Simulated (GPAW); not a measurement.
**BaO2 (I4/mmm): changed settings of a GW run in GPAW**

A base run on BaO2 (I4/mmm), then changed inputs.

Program: GPAW 26.7.0. Level of theory: LDA and many-body steps on it, plane waves. Results are calculated unless marked as measured.

Report form: the programs' logs are mostly left out.

**1. The starting structure**

Symmetry: I4/mmm, No. 139, tetragonal system. Conventional cell: a = 3.802 Å, b = 3.802 Å, c = 6.779 Å, α = 90.00°, β = 90.00°, γ = 90.00°. Nearest to Ba lie 10 O at 2.65 to 2.79 Å. Nearest to O lie 1 O at 1.48 Å and 5 Ba at 2.65 to 2.79 Å. Farther neighbours and most contacts between anions are not listed.

Coordinates:

```
Ba O
1.0
    -1.90080    1.90080    3.38930
     1.90080   -1.90080    3.38930
     1.90080    1.90080   -3.38930
Ba O
1 2
Direct
  0.00000 0.00000 0.00000
  0.39070 0.39070 0.00000
  0.60930 0.60930 0.00000
```

The cell and positions come from the Crystallography Open Database and are kept as given unless a step says otherwise. Spin-orbit coupling is left out unless a step names it.

**2. Base**

This step: GPAW 26.7.0; G0W0 on LDA, plane waves, PAW.

G0W0 replaces the xc potential by the self-energy, built once from these orbitals. Only a window of levels is corrected, while the sums run over the empty bands that the input names.

run.py reads:

```python
import json
import numpy as np
from gpaw.mpi import world
from gpaw.response.g0w0 import G0W0

gw = G0W0('full.gpw',
    filename='gw',
    kpts=[0, 12],
    bands=(9, 13),
    ecut=100,
    nbands=111,
    integrate_gamma='WS',
    ppa=True)
gw.calculate()
res = {mode: {k: v for k, v in r.items() if k != 'sigma_eskwn'}
       for mode, r in gw.all_results.items()}

if world.rank == 0:
    with open('result.json', 'w') as f:
        json.dump(res, f, default=lambda x: x.tolist())
```

The run is started by

```bash
$ mpirun -n 4 gpaw python run.py
```

Run time: 43 s. Hardware: 4 MPI ranks of Arm Neoverse V1, shared host; peak memory 1.3 GiB.

Numbers from this step:

```yaml
g0w0_gap_on_the_points_computed: 3.765 eV
least_direct_g0w0_gap_on_the_computed_points: 3.765 eV
z_at_the_valence_top: 0.7776
z_at_the_conduction_bottom: 0.8623
starting_gap_on_the_mesh: 1.972 eV
k_of_the_valence_top: 0.5, 0.5, 0.5
k_of_the_conduction_bottom: 0.5, 0.5, 0.5
```

The gap on the mesh goes from 1.97 eV to 3.77 eV, a correction of +1.79 eV.

**3. Fit frequency of the plasmon pole**

run.py, as its differences from that of step 2:

```diff
@@ -12,3 +12,4 @@
     integrate_gamma='WS',
-    ppa=True)
+    ppa=True,
+    E0=5.0)
 gw.calculate()
```

The run is started by

```bash
$ mpirun -n 4 gpaw python run.py
```

Elapsed: 42 s, on 4 MPI ranks; peak memory 1.2 GiB.

Numbers from this step:

```yaml
g0w0_gap_on_the_points_computed: 3.767 eV
least_direct_g0w0_gap_on_the_computed_points: 3.767 eV
z_at_the_valence_top: 0.7380
z_at_the_conduction_bottom: 0.8339
starting_gap_on_the_mesh: 1.972 eV
k_of_the_valence_top: 0.5, 0.5, 0.5
k_of_the_conduction_bottom: 0.5, 0.5, 0.5
```

Against G0W0 in GPAW (4×4×4 mesh, 111 bands, screening to 100 eV, Godby-Needs plasmon pole), the gap moves by +0.002 eV.

**4. Fewer bands**

run.py, as its differences from that of step 3:

```diff
@@ -10,6 +10,5 @@
     ecut=100,
-    nbands=111,
+    nbands=21,
     integrate_gamma='WS',
-    ppa=True,
-    E0=5.0)
+    ppa=True)
 gw.calculate()
```

The run is started by

```bash
$ mpirun -n 4 gpaw python run.py
```

It took 12 s on 4 MPI ranks; peak memory 1.1 GiB.

Numbers from this step:

```
G0W0 gap on the points computed              : 4.277 eV
least direct G0W0 gap on the computed points : 4.277 eV
Z at the valence top                         : 0.7692
Z at the conduction bottom                   : 0.8726
starting gap on the mesh                     : 1.972 eV
k of the valence top                         : 0.5, 0.5, 0.5
k of the conduction bottom                   : 0.5, 0.5, 0.5
```

**5. Low response cutoff**

run.py, as its differences from that of step 4:

```diff
@@ -9,4 +9,4 @@
     bands=(9, 13),
-    ecut=100,
-    nbands=21,
+    ecut=20,
+    nbands=111,
     integrate_gamma='WS',
```

The run is started by

```bash
$ mpirun -n 4 gpaw python run.py
```

Elapsed: 36 s, on 4 MPI ranks; peak memory 1.2 GiB.

Numbers from this step:

```yaml
g0w0_gap_on_the_points_computed: 4.400 eV
least_direct_g0w0_gap_on_the_computed_points: 4.400 eV
z_at_the_valence_top: 0.8242
z_at_the_conduction_bottom: 0.8654
starting_gap_on_the_mesh: 1.972 eV
k_of_the_valence_top: 0.5, 0.5, 0.5
k_of_the_conduction_bottom: 0.5, 0.5, 0.5
```

**6. Response cutoff of 2 eV**

run.py, as its differences from that of step 5:

```diff
@@ -9,4 +9,4 @@
     bands=(9, 13),
-    ecut=20,
-    nbands=111,
+    ecut=2,
+    nbands=31,
     integrate_gamma='WS',
```

The run is started by

```bash
$ mpirun -n 4 gpaw python run.py
```

Wall time 14 s (4 MPI ranks); peak memory 1 GiB.

The run stopped with an error after 14 s.

The program's words: ValueError: zero-size array to reduction operation maximum which has no identity

The fault put into this input: response cutoff of 2 eV.

**7. Point off the mesh**

run.py, as its differences from that of step 6:

```diff
@@ -7,6 +7,6 @@
     filename='gw',
-    kpts=[0, 12],
+    kpts=[[0.137, 0.291, 0]],
     bands=(9, 13),
-    ecut=2,
-    nbands=31,
+    ecut=100,
+    nbands=111,
     integrate_gamma='WS',
```

The run is started by

```bash
$ mpirun -n 4 gpaw python run.py
```

It took 12 s on 4 MPI ranks; peak memory 0.56 GiB.

The run stopped with an error after 12 s.

The program's words: ValueError: Could not find k-point: [0.137, 0.291, 0]

The fault put into this input: point off the mesh.

**8. The runs together**

Times are wall times on 4 MPI ranks of Arm Neoverse V1, shared host, good to a factor of about two.

```csv
run,mesh,bands,screening cutoff (eV),DFT gap (eV),gap on the mesh (eV),direct (eV),time
base,4×4×4,111,100,1.972,3.765,3.765,43 s
fit frequency of the plasmon pole,4×4×4,111,100,1.972,3.767,3.767,42 s
fewer bands,4×4×4,21,100,1.972,4.277,4.277,12 s
low response cutoff,4×4×4,111,20,1.972,4.400,4.400,36 s
```

**9. Outcome**

```yaml
base: 3.765 eV
fit_frequency_of_the_plasmon_pole: 3.767 eV
fewer_bands: 4.277 eV
low_response_cutoff: 4.400 eV
known_limits: not at the basis limit; no spin-orbit coupling
```

**Reading.** Fit frequency of the plasmon pole: +0.002 eV against base (keys changed: E0). Fewer bands: +0.511 eV against base (keys changed: nbands). Low response cutoff: +0.635 eV against base (keys changed: ecut_chi). Bands and cutoff are finite, so the gap is not at the basis limit. The miss can reach some tenths of an eV and take either sign; the mesh is an error of its own. These stock PAW sets were not made for GW. In the G0W0 runs levels were corrected at 2 k points alone, so a gap called «on the mesh» is the least over those, and an edge elsewhere would be missed. The many-body steps are scalar-relativistic: spin-orbit coupling is not in them.

[Paths, hosts, dates, memory and timing lines, banners, echoed tables and standing remarks are left out of the program output.]

[Logs are printed without paths, hosts, clocks, repeated set-up lines and the standing remarks that a program may print on its own settings, such as how far it seeks lower states.]

[Runs of the session that timed out or met a known fault of the program may be left out.]

[Hosts, paths, dates, database ids (printed as entryN), source tags and the programs' standing remarks are cut or masked in the printed files.]
